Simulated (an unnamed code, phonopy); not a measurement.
## RbBr: free energy at 0 K against volume, fitted and tested on a withheld row

The database entry behind the starting cell differs from later determinations by our own check (about 0.5 % short), so it need not match the best structure at ambient conditions.

System: RbBr, 1 Rb and 1 Br in the cell, space group Fm-3m. From the study “Quasi-harmonic thermodynamics of RbBr (Fm-3m)”.

Method: DFT LDA, scalar-relativistic, plane waves, PAW (unnamed code).

The table, with one value held back:

```csv
volume (Å³/atom),free energy at 0 K (meV/atom)
37.065,0.83
37.623,?
38.358,2.44
39.021,4.96
39.696,8.55
```

Q: What free energy at 0 K should the row at volume = 37.623 Å³/atom hold? Fit a suitable law to the other rows.

**Law.** Energy against volume follows the Birch–Murnaghan form, which is a polynomial in the Eulerian strain: second order (which fixes B′ at 4), a parabola in t = (V/38.358)^(−2/3) − 1. In symbols, E = c0 + c1 t + c2 t², with free energy at 0 K in meV/atom.

**Fit.** Least squares on 4 rows gives c0 = 2.444, c1 = -171.204 and c2 = 4384.07.

```
volume (Å³/atom)          t  computed    fit  computed − fit
          37.065   0.023123      0.83  0.829           0.001
          38.358          0      2.44  2.444          -0.004
          39.021   -0.01136      4.96  4.955           0.005
          39.696  -0.022599      8.55  8.552          -0.002
```

The slope vanishes at t = 0.01953, so the minimum lies at V = 38.358 × (1 + t)^(−3/2) = 37.26 Å³/atom. There B = V d²E/dV² = (4/9)(1 + t)² (d²E/dt²) / V = 17.4 GPa.

**Prediction.** At volume = 37.623 Å³/atom, t = 0.012982, so the law predicts 0.960 meV/atom. The computed value is 0.95 meV/atom, 0.010 below the prediction. The row lies between fitted rows, so this is an interpolation.

Measured cost of this study's runs, whether or not they are used above (unnamed code, LDA, RbBr, 2 atoms), all on 4 threads of Arm Neoverse V1, shared host:

| run | k-mesh | cutoff | q-mesh | wall time |
| --- | --- | --- | --- | --- |
| SCF | 4×4×4 | 420 eV | – | 1.2 s |
| cell relaxation | 6×6×6 | 420 eV | – | 2.9 s |
| cell relaxation | 8×8×8 | 420 eV | – | 2.9 s |
| DFPT phonons and thermal expansion | 8×8×8 | 487.2 eV | 1×1×1 | 62 s |
| DFPT phonons and thermal expansion | 8×8×8 | 487.2 eV | 4×4×4 | 15 min |

[Logs are printed without paths, hosts, clocks, repeated set-up lines and the standing remarks that a program may print on its own settings, such as how far it seeks lower states.]

[Hosts, paths, dates, database ids (printed as entryN), source tags and the programs' standing remarks are cut or masked in the printed files.]

[A step with changed settings may run another functional than the one named; its input shows which.]
